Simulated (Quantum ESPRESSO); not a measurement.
# TiZnO3 (R-3): the O K absorption edge

Aim: the near-edge shape at the O K edge of TiZnO3 (R-3), and what the core hole does to it.

Program: Quantum ESPRESSO 7.5. Level of theory: X-ray absorption near-edge structure, plane-wave PAW LDA, one-electron final states by a Lanczos continued fraction. Results are calculated unless marked as measured.

Report form: the programs' logs are mostly left out.

## 1. Set-up

The structure is trigonal, space group R-3 (No. 148). Conventional cell: a = 5.129 Å, b = 5.129 Å, c = 14.084 Å, α = 90.00°, β = 90.00°, γ = 120.00°. Zn has 6 O at 2.05 to 2.26 Å nearest. Nearest to Ti lie 6 O at 1.89 to 2.11 Å. Nearest to O lie 2 Ti at 1.89 to 2.11 Å and 2 Zn at 2.05 to 2.26 Å. Farther neighbours and most contacts between anions are not listed.

## 2. Ground state of the crystal

A plain self-consistent run shows whether there is a gap, which decides the set-up of the core-hole run.

File scf.in:

```
&control
   calculation='scf', prefix='x', pseudo_dir='../pp', outdir='tmp', tprnfor=.true.
/
&system
   ibrav=0, nat=10, ntyp=4, nbnd=52
   ecutwfc=52, ecutrho=560
   occupations='smearing', smearing='mv', degauss=0.015
/
&electrons
   conv_thr=1.0e-07, electron_maxstep=120
   mixing_beta=0.5
/
ATOMIC_SPECIES
Zn 1.0 Zn.lda-dn-kjpaw.UPF
Ti 1.0 Ti.lda-spn-kjpaw.UPF
O3 1.0 O.lda-n-kjpaw.UPF
O 1.0 O.lda-n-kjpaw.UPF
CELL_PARAMETERS angstrom
  2.56460013 1.48067258 4.69462364
  -2.56460013 1.48067258 4.69462364
  0.00000000 -2.96134515 4.69462364
ATOMIC_POSITIONS crystal
Zn   0.36067600 0.36067600 0.36067600
Zn   0.63932400 0.63932400 0.63932400
Ti   0.14560200 0.14560200 0.14560200
Ti   0.85439800 0.85439800 0.85439800
O3   0.77646000 0.43677200 0.05050000
O    0.43677200 0.05050000 0.77646000
O    0.05050000 0.77646000 0.43677200
O    0.56322800 0.94950000 0.22354000
O    0.22354000 0.56322800 0.94950000
O    0.94950000 0.22354000 0.56322800
K_POINTS automatic
6 6 6 0 0 0
```

File Zn.lda-dn-kjpaw.ld1.in:

```
&input
   title='Zn', zed=30., rel=1, iswitch=3, dft='PZ',
   config='[Ar] 4s2 4p0.3 3d9.7'
/
&inputp
   file_pseudopw='Zn.lda-dn-kjpaw.UPF', author='',
   lpaw=.true.,
   pseudotype=3,
   lloc=-1,
   rcloc=1.9,
   which_augfun='PSQ',
   rmatch_augfun_nc=.true.,
   nlcc=.true.,
   new_core_ps=.true.,
   rcore=1.0,
   tm=.true.,
   lgipaw_reconstruction=.true., use_paw_as_gipaw=.true.
/
6
4S  1  0  2.00  0.00  1.20  2.20  0.0
4S  1  0  0.00  6.10  1.20  2.20  0.0
4P  2  1  0.30  0.00  1.20  2.20  0.0
4P  2  1  0.00  6.30  1.20  2.20  0.0
3D  3  2  9.70  0.00  1.20  1.70  0.0
3D  3  2  0.00 -0.80  1.20  1.70  0.0
```

File Ti.lda-spn-kjpaw.ld1.in:

```
&input
   title='Ti', zed=22., rel=1, iswitch=3, dft='PZ',
   config='[Ar] 4s2 4p0 3d2'
/
&inputp
   file_pseudopw='Ti.lda-spn-kjpaw.UPF', author='',
   lpaw=.true.,
   pseudotype=3,
   lloc=-1,
   rcloc=1.6,
   which_augfun='PSQ',
   rmatch_augfun_nc=.true.,
   nlcc=.true.,
   new_core_ps=.true.,
   rcore=0.8,
   tm=.true.,
   lgipaw_reconstruction=.true., use_paw_as_gipaw=.true.
/
6
3S  1  0  2.00  0.00  0.85  1.30  0.0
4S  2  0  2.00  0.00  0.85  1.30  0.0
3P  2  1  6.00  0.00  0.80  1.60  0.0
4P  3  1  0.00  4.00  0.80  1.60  0.0
3D  3  2  2.00  0.00  0.80  1.50  0.0
3D  3  2  0.00  0.05  0.80  1.50  0.0
```

File O.lda-n-kjpaw.ld1.in:

```
&input
   title='O', zed=8., rel=1, iswitch=3, dft='PZ',
   config='[He] 2s2 2p4'
/
&inputp
   file_pseudopw='O.lda-n-kjpaw.UPF', author='',
   lpaw=.true.,
   pseudotype=3,
   lloc=-1,
   rcloc=1.1,
   which_augfun='PSQ',
   rmatch_augfun_nc=.true.,
   nlcc=.true.,
   new_core_ps=.true.,
   rcore=0.7,
   tm=.true.,
   lgipaw_reconstruction=.true., use_paw_as_gipaw=.true.
/
4
2S  1  0  2.00  0.00  1.00  1.30  0.0
2S  1  0  0.00  1.00  1.00  1.30  0.0
2P  2  1  4.00  0.00  0.90  1.35  0.0
2P  2  1  0.00  0.05  0.90  1.35  0.0
```

Run with:

```
> OMP_NUM_THREADS=1 mpirun --oversubscribe --bind-to none -np 4 pw.x -nk 4 -in scf.in > scf.out
```

Elapsed: 2.3 min, on 4 MPI ranks of Intel Xeon 6975P-C (Granite Rapids), shared host; peak memory 0.38 GiB; 9.3 min of CPU time.

Absorbing atoms carry a label of their own (element plus a letter or digit), as the spectrum program needs them as separate species.

The mesh shows a gap of 3.01 eV, so the hole is first treated in a charged cell, without the excited electron.

## 3. Spectrum without a core hole, O atom 5

Without a hole the spectrum is the empty density of states of the right symmetry on the absorber, weighted by matrix elements. It needs only the small cell and serves as the baseline.

The absorber has 1 Ti at 1.89 Å, 1 Zn at 2.05 Å, 1 Ti at 2.11 Å and 1 Zn at 2.26 Å (4-fold, site symmetry 1).

File xspectra.in:

```
&input_xspectra
   calculation='xanes_dipole', edge='K'
   prefix='x', outdir='tmp', xiabs=3, xe0=9.314
   xonly_plot=.false., x_save_file='xanes.sav'
   xniter=3000, xcheck_conv=20, xerror=0.005
   xcoordcrys=.false., xepsilon(1)=1, xepsilon(2)=0, xepsilon(3)=0
/
&plot
   xnepoint=413, xemin=-10, xemax=45, terminator=.true., cut_occ_states=.true.
   xgamma=0.4
/
&pseudos
   filecore='../O.wfc'
/
&cut_occ
   cut_desmooth=0.1, cut_stepl=0.05, cut_stepu=0.05, cut_ierror=1e-5
/
5 5 5 0 0 0
```

Run with:

```
> OMP_NUM_THREADS=1 mpirun --oversubscribe --bind-to none -np 4 xspectra.x -nk 4 -in xspectra.in > xspectra.out
```

Elapsed: 2.3 min, on 4 MPI ranks; peak memory 0.23 GiB.

The O K spectrum, O atom 5, no core hole (energy from the lowest empty level; intensity scaled to a mean of 1 over the first 20 eV; the points at xe0, where the cut of filled states can leave a spike, are interpolated; polarised curves are means over the symmetry-equivalent atoms):

```
E (eV)  isotropic  ε ⊥ c  ε ∥ c
  -2.0       0.08   0.07   0.09
  -1.4       0.12   0.10   0.14
  -0.8       0.19   0.17   0.24
  -0.2       0.48   0.39   0.64
   0.4       1.16   1.00   1.49
   1.0       1.40   1.31   1.59
   1.6       0.69   0.65   0.78
   2.2       0.87   0.81   0.99
   2.8       1.52   1.50   1.57
   3.4       1.78   1.91   1.53
   4.0       1.40   1.54   1.14
   4.6       1.60   1.74   1.34
   5.2       0.76   0.78   0.72
   5.8       0.68   0.63   0.79
   6.4       0.93   0.82   1.16
   7.0       1.08   0.99   1.24
   7.6       1.17   1.16   1.19
   8.2       1.16   1.25   0.98
   8.8       1.08   1.23   0.76
   9.4       1.28   1.52   0.80
  10.0       1.22   1.39   0.88
  10.6       0.85   0.84   0.87
  11.2       1.05   0.90   1.36
  11.8       1.40   1.06   2.08
  12.4       1.42   1.15   1.95
  13.0       1.41   1.30   1.64
  13.6       1.13   1.15   1.08
  14.2       0.92   1.03   0.69
  14.8       0.76   0.88   0.53
  15.4       0.56   0.64   0.42
  16.0       0.58   0.63   0.47
  16.6       0.58   0.62   0.49
  17.2       0.48   0.53   0.39
  17.8       0.59   0.68   0.42
  18.4       0.70   0.81   0.48
  19.0       0.55   0.63   0.40
  19.6       0.43   0.46   0.39
  20.2       0.45   0.45   0.46
  20.8       0.48   0.48   0.49
  21.4       0.55   0.52   0.62
  22.0       0.54   0.47   0.68
  22.6       0.46   0.41   0.55
  23.2       0.51   0.47   0.59
  23.8       0.58   0.55   0.63
  24.4       0.60   0.55   0.71
  25.0       0.61   0.54   0.74
  25.6       0.63   0.55   0.79
  26.2       0.67   0.62   0.75
  26.8       0.70   0.70   0.70
  27.4       0.67   0.70   0.62
  28.0       0.64   0.67   0.58
  28.6       0.61   0.63   0.56
  29.2       0.62   0.67   0.52
  29.8       0.62   0.67   0.53
  30.4       0.62   0.66   0.55
  31.0       0.64   0.64   0.62
  31.6       0.65   0.64   0.68
```

Main maxima below 24 eV (height): 0.9 eV (1.45), 3.2 eV (1.90), 4.4 eV (1.68), 7.9 eV (1.22), 9.7 eV (1.37) and 12.8 eV (1.44). A K edge sees empty p states; the first features are O p mixed into the empty d states of the Ti neighbours, and the broad ones above probably into the cations' higher empty bands.

## 4. Another broadening

The final state's lifetime shortens with energy, so measured features broaden above the edge; the saved Lanczos coefficients are redrawn with a width that grows.

File xspectra_plot.in:

```
&input_xspectra
   calculation='xanes_dipole', edge='K'
   prefix='x', outdir='tmp', xiabs=3, xe0=9.314
   xonly_plot=.true., x_save_file='xanes.sav'
   xniter=3000, xcheck_conv=20, xerror=0.005
   xcoordcrys=.false., xepsilon(1)=1, xepsilon(2)=0, xepsilon(3)=0
/
&plot
   xnepoint=413, xemin=-10, xemax=45, terminator=.true., cut_occ_states=.true.
   gamma_mode='variable', gamma_energy(1)=4, gamma_energy(2)=25, gamma_value(1)=0.3, gamma_value(2)=2.5
/
&pseudos
   filecore='../O.wfc'
/
&cut_occ
   cut_desmooth=0.1, cut_stepl=0.05, cut_stepu=0.05, cut_ierror=1e-5
/
5 5 5 0 0 0
```

Run with:

```
> OMP_NUM_THREADS=1 xspectra.x -in xspectra_plot.in > xspectra_plot.out
```

It took 5.6 s on 1 MPI rank; peak memory 0.05 GiB.

With a Lorentzian half width 0.3 eV up to 4 eV, rising linearly to 2.5 eV at 25 eV (counted from xe0, 1.5 eV below the zero used here), the maxima are 0.9 eV (1.66), 3.2 eV (1.99), 4.4 eV (1.58), 9.5 eV (1.14) and 12.1 eV (1.16).

## 5. Cell without a hole, the energy reference

The photon energy needs a difference of total energies, so the cell and mesh of the coming hole run are first run without a hole.

File scf.in:

```
&control
   calculation='scf', prefix='x', pseudo_dir='../pp', outdir='tmp', tprnfor=.true.
/
&system
   ibrav=0, nat=10, ntyp=3, nbnd=46
   ecutwfc=52, ecutrho=560
   occupations='fixed'
/
&electrons
   conv_thr=1.0e-07, electron_maxstep=120
   mixing_beta=0.5
/
ATOMIC_SPECIES
Zn 1.0 Zn.lda-dn-kjpaw.UPF
Ti 1.0 Ti.lda-spn-kjpaw.UPF
O 1.0 O.lda-n-kjpaw.UPF
CELL_PARAMETERS angstrom
  -5.12920026 0.00000000 0.00000000
  2.56460013 -4.44201773 0.00000000
  2.56460013 1.48067258 4.69462364
ATOMIC_POSITIONS crystal
Zn   0.72135200 0.36067600 0.08202800
Zn   0.27864800 0.63932400 0.91797200
Ti   0.29120400 0.14560200 0.43680600
Ti   0.70879600 0.85439800 0.56319400
O    0.48727200 0.05050000 0.26373200
O    0.82696000 0.77646000 0.26373200
O    0.21323200 0.43677200 0.26373200
O    0.17304000 0.22354000 0.73626800
O    0.51272800 0.94950000 0.73626800
O    0.78676800 0.56322800 0.73626800
K_POINTS automatic
5 5 5 0 0 0
```

Run with:

```
> OMP_NUM_THREADS=1 mpirun --oversubscribe --bind-to none -np 4 pw.x -nk 4 -in scf.in > scf.out
```

The job ended after 47 s (4 MPI ranks; peak memory 0.3 GiB; 3.1 min of CPU time).

Reference energy: -156195.163 eV with the cores included.

## 6. The atom with a core hole

The final state has one core electron fewer, so a PAW data set is made for an atom with that hole.

File O.lda-n-kjpaw-1sch.ld1.in:

```
&input
   title='O', zed=8., rel=1, iswitch=3, dft='PZ',
   config='1s1 2s2 2p5'
/
&inputp
   file_pseudopw='O.lda-n-kjpaw-1sch.UPF', author='',
   lpaw=.true.,
   pseudotype=3,
   lloc=-1,
   rcloc=1.1,
   which_augfun='PSQ',
   rmatch_augfun_nc=.true.,
   nlcc=.true.,
   new_core_ps=.true.,
   rcore=0.7,
   tm=.true.,
   zval=7,
   lgipaw_reconstruction=.true., use_paw_as_gipaw=.true.
/
4
2S  1  0  2.00  0.00  1.00  1.30  0.0
2S  1  0  0.00  1.00  1.00  1.30  0.0
2P  2  1  5.00  0.00  0.90  1.35  0.0
2P  2  1  0.00  0.05  0.90  1.35  0.0
```

Run with:

```
> ld1.x < O.lda-n-kjpaw-1sch.ld1.in > O.lda-n-kjpaw-1sch.ld1.out
```

Elapsed: 0.74 s, on 1 MPI rank; peak memory 0.12 GiB.

Removing the core electron and adding it to the valence shell costs the free atom 530.6 eV.

## 7. Cell with FCH, O atom 5

The holes are 5.1 Å apart. The excited electron is left out and a uniform background balances the charge.

scf.in: that of step 5 with these lines changed.

```diff
@@ -4,5 +4,6 @@
 &system
-   ibrav=0, nat=10, ntyp=3, nbnd=46
+   ibrav=0, nat=10, ntyp=4, nbnd=46
    ecutwfc=52, ecutrho=560
    occupations='fixed'
+   tot_charge=1
 /
@@ -15,2 +16,3 @@
 Ti 1.0 Ti.lda-spn-kjpaw.UPF
+O0 1.0 O.lda-n-kjpaw-1sch.UPF
 O 1.0 O.lda-n-kjpaw.UPF
@@ -25,3 +27,3 @@
 Ti   0.70879600 0.85439800 0.56319400
-O    0.48727200 0.05050000 0.26373200
+O0   0.48727200 0.05050000 0.26373200
 O    0.82696000 0.77646000 0.26373200
```

Run with:

```
> OMP_NUM_THREADS=1 mpirun --oversubscribe --bind-to none -np 4 pw.x -nk 4 -in scf.in > scf.out
```

Wall time 99 s (4 MPI ranks); peak memory 0.33 GiB; 6.6 min of CPU time.

Energy with the hole: -155671.545 eV, cores included.

## 8. Spectrum with FCH, O atom 5

The Lanczos recursion gives the spectrum without computing empty bands; each polarisation needs a run of its own on the full k mesh. xe0 is set between filled and empty states, and states below it are cut. The file of filecore holds the core orbital, taken from the hole-free data set.

xspectra.in: that of step 3 with these lines changed.

```diff
@@ -2,3 +2,3 @@
    calculation='xanes_dipole', edge='K'
-   prefix='x', outdir='tmp', xiabs=3, xe0=9.314
+   prefix='x', outdir='tmp', xiabs=3, xe0=9.1961
    xonly_plot=.false., x_save_file='xanes.sav'
@@ -17,2 +17,2 @@
 /
-5 5 5 0 0 0
+6 6 6 0 0 0
```

xspectra_1.in, as its differences from xspectra.in of step 8:

```diff
@@ -5,3 +5,3 @@
    xniter=3000, xcheck_conv=20, xerror=0.005
-   xcoordcrys=.false., xepsilon(1)=1, xepsilon(2)=0, xepsilon(3)=0
+   xcoordcrys=.false., xepsilon(1)=0, xepsilon(2)=1, xepsilon(3)=0
 /
```

xspectra_2.in, as its differences from xspectra_1.in of step 8:

```diff
@@ -5,3 +5,3 @@
    xniter=3000, xcheck_conv=20, xerror=0.005
-   xcoordcrys=.false., xepsilon(1)=0, xepsilon(2)=1, xepsilon(3)=0
+   xcoordcrys=.false., xepsilon(1)=0, xepsilon(2)=0, xepsilon(3)=1
 /
```

Run with:

```
> OMP_NUM_THREADS=1 mpirun --oversubscribe --bind-to none -np 4 xspectra.x -nk 4 -in xspectra.in > xspectra.out
```

Run time: 3.4 min. Hardware: 4 MPI ranks; peak memory 0.23 GiB; 14 min of CPU time.

The O K spectrum, O atom 5, full core hole (charged cell) (energy from the lowest empty level; intensity scaled to a mean of 1 over the first 20 eV; the points at xe0, where the cut of filled states can leave a spike, are interpolated; polarised curves are means over the symmetry-equivalent atoms):

```
E (eV)  isotropic  ε ⊥ c  ε ∥ c
 -2.00       0.08   0.08   0.09
 -1.25       0.15   0.13   0.18
 -0.50       0.36   0.29   0.49
  0.25       1.25   1.05   1.66
  1.00       1.04   1.07   0.98
  1.75       0.70   0.74   0.62
  2.50       1.59   1.75   1.29
  3.25       1.57   1.59   1.54
  4.00       1.32   1.42   1.11
  4.75       1.26   1.32   1.14
  5.50       0.57   0.55   0.61
  6.25       0.88   0.78   1.10
  7.00       1.13   1.10   1.18
  7.75       1.25   1.34   1.06
  8.50       1.17   1.33   0.85
  9.25       1.25   1.40   0.94
 10.00       1.35   1.42   1.21
 10.75       1.03   0.88   1.34
 11.50       1.44   1.04   2.23
 12.25       1.30   1.13   1.63
 13.00       1.24   1.27   1.19
 13.75       0.93   1.01   0.77
 14.50       0.76   0.88   0.52
 15.25       0.57   0.66   0.40
 16.00       0.53   0.59   0.41
 16.75       0.58   0.63   0.47
 17.50       0.53   0.59   0.40
 18.25       0.71   0.83   0.48
 19.00       0.61   0.68   0.48
 19.75       0.47   0.47   0.47
 20.50       0.51   0.47   0.57
 21.25       0.57   0.53   0.65
 22.00       0.65   0.55   0.85
 22.75       0.57   0.51   0.69
 23.50       0.64   0.60   0.72
 24.25       0.72   0.67   0.82
 25.00       0.77   0.69   0.93
 25.75       0.82   0.75   0.96
 26.50       0.83   0.83   0.82
 27.25       0.87   0.93   0.75
 28.00       0.75   0.79   0.67
 28.75       0.77   0.82   0.67
 29.50       0.72   0.78   0.62
 30.25       0.77   0.81   0.69
 31.00       0.83   0.85   0.81
 31.75       0.85   0.83   0.90
```

Main maxima below 24 eV (height): 0.4 eV (1.31), 2.9 eV (1.84), 4.5 eV (1.51), 8.0 eV (1.27), 9.7 eV (1.44) and 11.6 eV (1.45). 

The hole costs E(hole) − E(ground) = 523.62 eV, and the lowest empty level of the hole cell lies at 10.58 eV, which puts the zero at 534.20 eV. One term is added: -8.83 eV, since the hole is spin-paired here and a spin-polarised one costs that much less in the free atom (computed apart). The photon energy is then 525.37 eV. The functional and the charged cell's background leave an error in such absolute values: in the free atom LDA prices this hole 4.1 eV below PBE (computed apart), and PBE is itself good to a few eV.

## 9. Another broadening

xspectra_plot.in: that of step 4 with these lines changed.

```diff
@@ -2,3 +2,3 @@
    calculation='xanes_dipole', edge='K'
-   prefix='x', outdir='tmp', xiabs=3, xe0=9.314
+   prefix='x', outdir='tmp', xiabs=3, xe0=9.1961
    xonly_plot=.true., x_save_file='xanes.sav'
@@ -17,2 +17,2 @@
 /
-5 5 5 0 0 0
+6 6 6 0 0 0
```

Run with:

```
> OMP_NUM_THREADS=1 xspectra.x -in xspectra_plot.in > xspectra_plot.out
```

It took 8 s on 1 MPI rank; peak memory 0.05 GiB.

With a Lorentzian half width 0.3 eV up to 4 eV, rising linearly to 2.5 eV at 25 eV (counted from xe0, 1.4 eV below the zero used here), the maxima are 0.4 eV (1.50), 2.8 eV (1.99), 4.4 eV (1.44) and 9.6 eV (1.20).

## 10. Cell with XCH, O atom 5

The holes are 5.1 Å apart. The excited electron is kept in the cell, where it fills the lowest empty states and screens the hole.

Changed against the first core-hole run: core hole to XCH.

scf.in: that of step 7 with these lines changed.

```diff
@@ -4,6 +4,5 @@
 &system
-   ibrav=0, nat=10, ntyp=4, nbnd=46
+   ibrav=0, nat=10, ntyp=4, nbnd=53
    ecutwfc=52, ecutrho=560
-   occupations='fixed'
-   tot_charge=1
+   occupations='smearing', smearing='gaussian', degauss=0.003
 /
```

Run with:

```
> OMP_NUM_THREADS=1 mpirun --oversubscribe --bind-to none -np 4 pw.x -nk 4 -in scf.in > scf.out
```

Wall time 66 s (4 MPI ranks); peak memory 0.33 GiB.

Energy with the hole: -155660.597 eV, cores included.

## 11. Spectrum with XCH, O atom 5

Changed against the first core-hole run: core hole to XCH.

xspectra.in: that of step 8 with these lines changed.

```diff
@@ -2,3 +2,3 @@
    calculation='xanes_dipole', edge='K'
-   prefix='x', outdir='tmp', xiabs=3, xe0=9.1961
+   prefix='x', outdir='tmp', xiabs=3, xe0=9.4994
    xonly_plot=.false., x_save_file='xanes.sav'
```

Run with:

```
> OMP_NUM_THREADS=1 mpirun --oversubscribe --bind-to none -np 4 xspectra.x -nk 4 -in xspectra.in > xspectra.out
```

It took 3.4 min on 4 MPI ranks; peak memory 0.23 GiB; 13 min of CPU time.

```
E (eV)  first run  this run
  -2.0       0.08      0.08
  -1.0       0.18      0.17
   0.0       0.93      0.75
   1.0       1.04      1.21
   2.0       0.88      0.95
   3.0       1.80      2.08
   4.0       1.32      1.56
   5.0       0.88      0.69
   6.0       0.73      1.08
   7.0       1.13      1.23
   8.0       1.27      1.12
   9.0       1.15      1.36
  10.0       1.35      0.94
  11.0       1.15      1.38
  12.0       1.37      1.22
  13.0       1.24      1.02
  14.0       0.84      0.74
  15.0       0.64      0.53
  16.0       0.53      0.60
  17.0       0.53      0.53
  18.0       0.65      0.70
  19.0       0.61      0.49
  20.0       0.46      0.52
  21.0       0.54      0.62
  22.0       0.65      0.58
  23.0       0.58      0.66
  24.0       0.69      0.76
  25.0       0.77      0.82
  26.0       0.81      0.83
  27.0       0.88      0.80
  28.0       0.75      0.75
  29.0       0.76      0.70
  30.0       0.74      0.79
  31.0       0.83      0.82
  32.0       0.86      0.85
```

Against the first run the r.m.s. difference is 18 %. The highest intensity below 16 eV goes from 2.9 eV (1.84) to 3.1 eV (2.09).

The photon energy of the zero moves by +0.37 eV.

(Part 1 of 2 ends here.)

[Logs are printed without paths, hosts, clocks, repeated set-up lines and the standing remarks that a program may print on its own settings, such as how far it seeks lower states.]

[Hosts, paths, dates, database ids (printed as entryN), source tags and the programs' standing remarks are cut or masked in the printed files.]

[Lists of maxima count a maximum above −3 eV only where it reaches 4 % of the highest in the window and stands out from its surroundings by 2 % of it (1.5 % where it reaches 55 %); shoulders and weaker maxima are passed over, and of the rest the first, up to two pre-edge ones and the few strongest are named.]
